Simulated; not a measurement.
# Band gap of MoS2 (layers cut from the bulk crystal) from density functionals to GW

Wanted: a ladder of band gaps for MoS2 (layers cut from the bulk crystal), from density functionals to G0W0.

Calculated with an electronic-structure code; density functionals, hybrids and G0W0, plane waves, PAW.

**1. The structure**

The cell holds 3 atoms: 2 S and 1 Mo. Its edges and angles: a = 3.117 Å, b = 3.117 Å, c = 29.500 Å, α = 90.0°, β = 90.0°, γ = 120.0°. It derives from MoS2. Vacuum lies along c.

The structure was relaxed with PBEsol-D3(BJ). At the settings of the band run the largest force is still 0.05 eV/Å. The runs that relaxed it are not among those shown. The default PAW set here is soft_2. Its files were made with PBE. The Coulomb interaction is cut off across the vacuum.

**2. PBEsol on the 9×9×1 mesh**

Levels along a band path and on the mesh show where this functional puts the band edges.

This step: DFT, PBEsol, plane waves, PAW.

File input.yaml:

```yaml
crystal:
  lattice:
    - [3.1169016631, 0.0, 0.0]
    - [-1.5584508316, 2.6993160213, 0.0]
    - [0.0, 0.0, 29.5]
  atoms:
    - { symbol: S, position: [0.75, 0.25, 0.4469784991] }
    - { symbol: Mo, position: [0.0833333333, 0.9166666667, 0.499998919] }
    - { symbol: S, position: [0.75, 0.25, 0.5530215009] }
  periodic: [true, true, false]
kpoints:
  mp_grid: { grid: [9, 9, 1] }
  band_path:
    path:
      - [0, 0, 0]
      - [0.5, 0, 0]
      - [0.3333333333333, 0.3333333333333, 0]
      - [0, 0, 0]
    npoints: 10
hamiltonian:
  xc: pbesol
scf:
  occupations: { method: fermi_dirac, width: 0.02 }
  n_extra_bands: 5
output:
  eigenvalues: true
  forces: true
  stress: true
  write_density: true
  write_potential: true
  elf: true
  volumetric_format: npy
```

Launch:

```bash
$ dft run input.yaml --threads 3 --pin off --max-ram 92160MiB --backend cuda --events-out ev --progress --plain --runs-dir out --devices 1 --max-vram 13GiB
```

Numbers of over 12 decimals in the logs are rounded to 6 here.

What it wrote:

```text
Warning: the atoms were moved onto the symmetric positions of the space group found under crystal.symmetry.tolerance 1.0e-5 (fractional; no operation is sought that the atoms, as they stand in a round, miss by more than twice it, and no atom is moved by as much as it), and the run uses the moved positions. Before a round's move an operation carried an atom to 4.25e-5 Å from where it should land, the largest such dist [...]
scf.n_extra_bands = 5 over 13 filled bands (N_el = 26.0): the run solves 18 bands
GPUs: using 1 of 1 available (devices: 1).
Engine: dft, x86_64-unknown-linux-gnu
Pseudopotentials: kind: paw
Pseudopotential: S, paw, valence charge 6, recommended cutoff 420 eV (normal), S.paw
Pseudopotential: Mo, paw, valence charge 14, recommended cutoff 420 eV (normal), Mo.paw
Functional definition: PBEsol
  exchange = pbesol_x
  correlation = pbesol_c
device memory: the entry about to start is reckoned to put 1.6 GiB on a device that reports 26.2 GiB free (of which the cap on the GPU budget leaves the run 13.0 GiB)
GPU FFT provider: cuFFT
GPU libraries: cuBLAS 13.8.2, cuFFT 12.4.0, cuSOLVER 12.3.4
Crystal: 3 atoms, lattice volume = 248.198 Å³
Basis set: ecut = 420 eV, 4803 PW (Γ), exchange–correlation on 48×48×400 points (8 copies of the dense FFT grid, shifted against one another)
Bands: 18, of which v1, the nominal top of the filled ones, is band 13 counted from 1 (12 counted from 0)
Symmetry: 12 space group operations
Space group: P-6m2 (ITA 187), of the structure as read, at distance tolerance 6.3e-5 Å
k-points: 12 of 81 (time reversal used)
Non-local potential: S, projectors of the file, l = 0: 2, l = 1: 2, l = 2: 2
Non-local potential: Mo, projectors of the file, l = 0: 3, l = 1: 2, l = 2: 2, l = 3: 1
PAW form: soft (Blöchl's): semilocal exchange-correlation on the pseudo side does not see the compensation charge
PAW frozen core: S, regenerated for the run's functional, and the local potential with it (the file was generated under x = pbe(κ = 0.804, μ = 0.219515), c = pbe(β = 0.066725))
PAW frozen core: Mo, regenerated for the run's functional, and the local potential with it (the file was generated under x = pbe(κ = 0.804, μ = 0.219515), c = pbe(β = 0.066725))
PAW one-centre angular grid: S, 110 points (default); XC on 64 Gauss nodes
PAW one-centre angular grid: Mo, 590 points (default); XC on 64 Gauss nodes
Initial density: superposition of atomic densities (neutral atoms: chi_scale 0, normalization atom), corrected by the library's trained network
Initial wavefunctions: pseudopotential atomic-orbital guess
GPU buffer pool allocated for 115200 grid points (all kernels)
GPU transforms: local potential and band sums: pruned to the plane-wave sphere, on 24×24×200
Functional: x = pbesol(κ = 0.804, μ = 0.123457), c = pbesol(β = 0.046)
SCF iter   1: F=—  HF=-6670.133663 eV  |F-HF|=—  |Δ(HF+E_count)|=         —  Δρ=3.44e-3  dr2=4.02e-2  ethr=1.77e-3  ⟨swp⟩=17.1  Hψ=2359  notcnv=0
preconditioner: auto → none  [insulator: Δε(μ)=1.895 eV  Ē_g=9.004 eV  σ=0.020 eV  W_gap=1.00  n_scr=16 (ndim 8)  ℏωp=10.0 eV  f_vac=0.761  D(μ)=0.00/eV (n_scr^D=0)  ε∞_Penn≈2.2]
SCF iter   2: F=—  HF=-6670.157401 eV  |F-HF|=—  |Δ(HF+E_count)|=   2.37e-2  Δρ=4.61e-3  dr2=1.66e-1  ethr=1.54e-4  ⟨swp⟩=4.6  Hψ=651  notcnv=0  defer=12
SCF iter   3: F=—  HF=-6670.135337 eV  |F-HF|=—  |Δ(HF+E_count)|=   2.21e-2  Δρ=1.32e-3  dr2=4.43e-3  ethr=1.54e-4  ⟨swp⟩=3.2  Hψ=394  notcnv=0  defer=12
SCF iter   4: F=—  HF=-6670.136542 eV  |F-HF|=—  |Δ(HF+E_count)|=   1.21e-3  Δρ=3.39e-4  dr2=1.85e-4  ethr=1.70e-5  ⟨swp⟩=2.8  Hψ=508  notcnv=0  defer=12
SCF iter   5: F=—  HF=-6670.136691 eV  |F-HF|=—  |Δ(HF+E_count)|=   1.48e-4  Δρ=6.99e-5  dr2=1.64e-5  ethr=7.13e-7  ⟨swp⟩=3.5  Hψ=468  notcnv=0  defer=12
SCF iter   6: F=—  HF=-6670.136655 eV  |F-HF|=—  |Δ(HF+E_count)|=   3.61e-5  Δρ=2.69e-5  dr2=3.19e-6  ethr=6.30e-8  ⟨swp⟩=3.2  Hψ=414  notcnv=0  defer=12
SCF iter   7: F=—  HF=-6670.136654 eV  |F-HF|=—  |Δ(HF+E_count)|=   2.07e-7  Δρ=6.98e-6  dr2=1.07e-7  ethr=1.23e-8  ⟨swp⟩=2.9  Hψ=354  notcnv=0  defer=12
SCF iter   8: F=-6670.136654 eV  HF=-6670.136654 eV  |F-HF|=5.53e-9  |Δ(HF+E_count)|=   4.77e-8  Δρ=7.64e-7  dr2=7.48e-10  ethr=3.85e-10  ⟨swp⟩=26.0  Hψ=2553  notcnv=0
SCF 1 converged in 8 iterations: F = -6670.136654 eV  dr2 = 7.48e-10
[...]
device memory: the entry about to start is reckoned to put 1.5 GiB on a device that reports 26.4 GiB free (of which the cap on the GPU budget leaves the run 13.0 GiB)
NSCF: frozen V_eff on 31 k-points, pencils in batches of 32, up to order 80
SCF converged after 8 iterations
Free energy (F): -6670.136654 eV
Harris-Foulkes:  -6670.136654 eV  (|F-HF|=5.53e-9)
Internal energy: -6670.136654 eV  (E = F + TS)
E sigma→0 (E₀):  -6670.136654 eV
Fermi energy:    -4.989515 eV
--- Per-component energies (eV) ---
  E_band       = -576.473457
  E_kinetic    = 657.635025
  E_local      = -45016.408996  (includes V_loc(G=0)·N_el)
  E_nonlocal   = 201.464441
  E_hartree    = 22070.348652
  E_xc         = -376.064233
  E_vxc        = -405.044498  (∫ρ·V_xc dr)
  E_paw        = -4311.981036  (= ΣΔE_a)
  E_vpaw       = -154.815587  (= ΣTr[D̂ρ^β])
  E_aug_tail   = 0.000033  (compensation charges beyond the density's cutoff)
  E_ewald      = 20104.536261
  E_core_change = 0.333198  (= ΣΔE_core)
  E_smearing   = -0.000000  (= −TS)
  E_closure    = -0.000000  (closes the sum)
  Σ components = -6670.136654   (vs F -6670.136654, Δ=0.00e0)
--- Forces (eV/Å), atoms counted from 1 ---
  atom   1  S     -0.00000000     0.00000000    -0.05034272
  atom   2  Mo     0.00000000     0.00000000     0.00000000
  atom   3  S      0.00000000     0.00000000     0.05034272
  max |Σ_I F_I| component: 7.86e-17 eV/Å
--- 2D stress c σ (N/m, compression-positive) ---
        1.454806       0.000000       0.000000
        0.000000       1.454806       0.000000
        0.000000       0.000000       0.000000
  P = ½ c Tr σ = 1.4548 N/m
--- Band table (eV; the first three rows and the last of 12) ---
  k-point 0: bands = [... 9 lower, -7.8750, -7.3541, -7.3541, -6.1013, -2.9855, -2.9855, -2.7230, -2.7230, ... 1 higher]
  k-point 1: bands = [... 9 lower, -8.3217, -7.6549, -7.0176, -6.1754, -3.2442, -3.2004, -2.9403, -2.6625, ... 1 higher]
  k-point 2: bands = [... 9 lower, -8.2619, -7.7810, -7.1946, -6.6074, -3.7530, -3.3447, -3.0281, -2.0579, ... 1 higher]
  k-point 11: bands = [... 9 lower, -9.5147, -8.9436, -8.1761, -5.9366, -4.0413, -2.9300, -2.1769, -0.7013, ... 1 higher]
```

The job ended after 9.3 s (1 × NVIDIA H100 80GB HBM3 (shared by 6 runs) with 3 threads of AMD EPYC 7R13 (Zen 3), shared host; peak memory 1 GiB).

In the SCF lines HF is the Harris–Foulkes energy and dr2 the Hartree energy of the density residual, in eV; the loop may stop once dr2 is under the threshold and the program's other checks hold. Hψ counts applications of the Hamiltonian.

Numbers from this step:

- filled bands: 13
- gap: 1.895 eV
- valence top at: K
- conduction bottom at: K
- least direct gap: 1.895 eV
- cell height: 29.5 Å
- thickness between outer atoms: 3.128 Å
- ionisation potential (top face): 5.937 eV
- electron affinity (top face): 4.041 eV

Over mesh and path the gap is 1.895 eV, direct, at k = (0.333, 0.333, 0.000). The program's warnings for this run: structure snapped to symmetry.

**3. PBEsol+SOC on the 9×9×1 mesh**

This run has two-component orbitals with spin-orbit coupling.

This step: DFT, PBEsol with spin-orbit coupling, plane waves, PAW.

input.yaml, the sections that differ from step 2:

```yaml
kpoints:
  mp_grid: { grid: [9, 9, 1] }
  band_path:
    path: [[0.0, 0.0, 0.0], [0.5, 0.0, 0.0], [0.3333333333, 0.3333333333, 0.0]]
    npoints: 1
scf:
  occupations: { method: fixed }
  n_extra_bands: 10
magnetization:
  noncollinear: true
  spin_orbit: true
# crystal, hamiltonian, output: as in step 2
```

What it wrote:

```text
[...]
GPUs: using 1 of 1 available (devices: 1).
[...]
non-collinear run that drives no moment, with spin-orbit: no starting moment large enough to seed its density (crystal.atoms[].spin), no starting occupations that ask for one, no magnetisation constraint and no magnetic field, so the semilocal B_xc is pinned to zero
[...]
GPU FFT provider: cuFFT
GPU libraries: cuBLAS 13.8.2, cuFFT 12.4.0, cuSOLVER 12.3.4
Crystal: 3 atoms, lattice volume = 248.198 Å³
Basis set: ecut = 420 eV, 4803 PW (Γ), exchange–correlation on 48×48×400 points (8 copies of the dense FFT grid, shifted against one another)
Bands: 36, of which v1, the nominal top of the filled ones, is band 26 counted from 1 (25 counted from 0)
Symmetry: 12 space group operations + 12 with time reversal
[...]
k-points: 12 of 81 (time reversal used)
[...]
Fermi energy:    -5.863242 eV
[...]
--- Forces (eV/Å), atoms counted from 1 ---
  atom   1  S     -0.00000000     0.00000000    -0.05123203
  atom   2  Mo    -0.00000000     0.00000000     0.00000000
  atom   3  S     -0.00000000     0.00000000     0.05123203
  max |Σ_I F_I| component: 5.32e-17 eV/Å
--- 2D stress c σ (N/m, compression-positive) ---
        1.456048       0.000000       0.000000
        0.000000       1.456048       0.000000
        0.000000       0.000000       0.000000
  P = ½ c Tr σ = 1.4560 N/m
--- Band table (eV; the first three rows and the last of 12) ---
  k-point 0: bands = [... 22 lower, -7.3111, -7.3111, -6.0954, -6.0954, -3.0279, -3.0279, -2.9466, -2.9466, ... 6 higher]
  k-point 1: bands = [... 22 lower, -7.0181, -7.0181, -6.1707, -6.1707, -3.2563, -3.2563, -3.1891, -3.1891, ... 6 higher]
  k-point 2: bands = [... 22 lower, -7.1943, -7.1943, -6.6040, -6.6040, -3.7551, -3.7551, -3.3434, -3.3434, ... 6 higher]
  k-point 11: bands = [... 22 lower, -8.1885, -8.1653, -6.0070, -5.8632, -4.0444, -4.0421, -2.9433, -2.9102, ... 6 higher]
[key lines of the parts left out:]
SCF converged after 10 iterations
Magnetization: |M| = 0.0000 μB,  M = (+0.0000, +0.0000, +0.0000) μB
Free energy (F): -6671.291748 eV
```

Wall time 14 s (1 × NVIDIA H100 80GB HBM3 (shared by 6 runs) with 3 threads); peak memory 1.1 GiB.

This step gave:

```
gap                             : 1.819 eV
valence top at                  : K
conduction bottom at            : K
least direct gap                : 1.819 eV
cell height                     : 29.5 Å
thickness between outer atoms   : 3.128 Å
ionisation potential (top face) : 5.863 eV
electron affinity (top face)    : 4.044 eV
```

Over mesh and listed points the gap is 1.819 eV, direct, at k = (0.333, 0.333, 0.000). PBEsol+SOC against PBEsol: 1.819 − 1.895 = −0.076 eV, with the same mesh, set of files (read in its fully relativistic form for the spin-orbit run) and cutoff, and both edges at the same k points. The spin-orbit run sees mesh and listed points alone, so its gap is an upper bound: the coupling can move an edge off these points, the more so as this crystal has no centre of inversion, and the change over the zone, its sign included where it is small, is not known. The program's warnings for this run: structure snapped to symmetry; xc potential rough in thin density.

**4. HSE06 on the 9×9×1 mesh**

HSE06 mixes in a quarter of exact exchange at short range.

This step: DFT, HSE06, plane waves, PAW.

input.yaml: that of step 3 with these lines changed.

```diff
@@ -16,13 +16,8 @@
 hamiltonian:
-  xc: pbesol
+  xc: hse06
 scf:
   occupations: { method: fixed }
-  n_extra_bands: 10
-magnetization:
-  noncollinear: true
-  spin_orbit: true
+  n_extra_bands: 5
 output:
   eigenvalues: true
-  forces: true
-  stress: true
   write_density: true
```

What it wrote:

```text
[...]
GPUs: using 1 of 1 available (devices: 1).
[...]
davidson cushion auto → on  (no smearing: the cushion is to keep the highest requested band from converging to the state above it; pin scf.eigensolver.cushion to override)
[...]
GPU FFT provider: cuFFT
GPU libraries: cuBLAS 13.8.2, cuFFT 12.4.0, cuSOLVER 12.3.4
Crystal: 3 atoms, lattice volume = 248.198 Å³
Basis set: ecut = 420 eV, 4803 PW (Γ)
[...]
k-point 0: bands = [... 9 lower, -8.6226, -7.9359, -7.9359, -6.5487, -2.6318, -2.6318, -2.3888, -2.3888, ... 1 higher]
  k-point 1: bands = [... 9 lower, -9.1019, -8.2727, -7.6494, -6.6436, -2.9501, -2.8404, -2.6325, -2.2721, ... 1 higher]
  k-point 2: bands = [... 9 lower, -8.9603, -8.5017, -7.8792, -7.1283, -3.5019, -3.0803, -2.6391, -1.5938, ... 1 higher]
  k-point 11: bands = [... 9 lower, -10.4767, -9.7579, -9.0060, -6.3192, -3.9268, -2.5021, -1.7692, -0.0589, ... 1 higher]
  the weakly bound empty levels are not read free of the cell's end (exact_exchange)
[key lines of the parts left out:]
Free energy (F): -6765.823250 eV
Fermi energy:    -6.319222 eV
```

It took 43 s on 1 × NVIDIA H100 80GB HBM3 (shared by 6 runs) with 3 threads; peak memory 1.9 GiB; 39 s of CPU time.

Numbers from this step:

- gap: 2.392 eV
- valence top at: K
- conduction bottom at: K
- least direct gap: 2.392 eV
- ionisation potential (top face): 6.319 eV
- electron affinity (top face): 3.927 eV
- exact-exchange fraction: 0.25

Over mesh and listed points the gap is 2.392 eV, direct, at k = (0.333, 0.333, 0.000). HSE06 against PBEsol: 2.392 − 1.895 = +0.497 eV, with the same mesh, files and cutoff, and both edges at the same k points. The program's warnings for this run: structure snapped to symmetry; xc potential rough in thin density.

[end of part 1 of 2]

[Paths, hosts, dates, memory and timing lines, banners, echoed tables and standing remarks are left out of the program output.]

[Logs are printed without paths, hosts, clocks, repeated set-up lines and the standing remarks that a program may print on its own settings, such as how far it seeks lower states.]

[Runs of the session that timed out or met a known fault of the program may be left out.]

[Cells called generated may have been cut or substituted from an entry of the Crystallography Open Database or the Materials Project.]

[Hosts, paths, dates, database ids (printed as entryN), source tags and the programs' standing remarks are cut or masked in the printed files.]
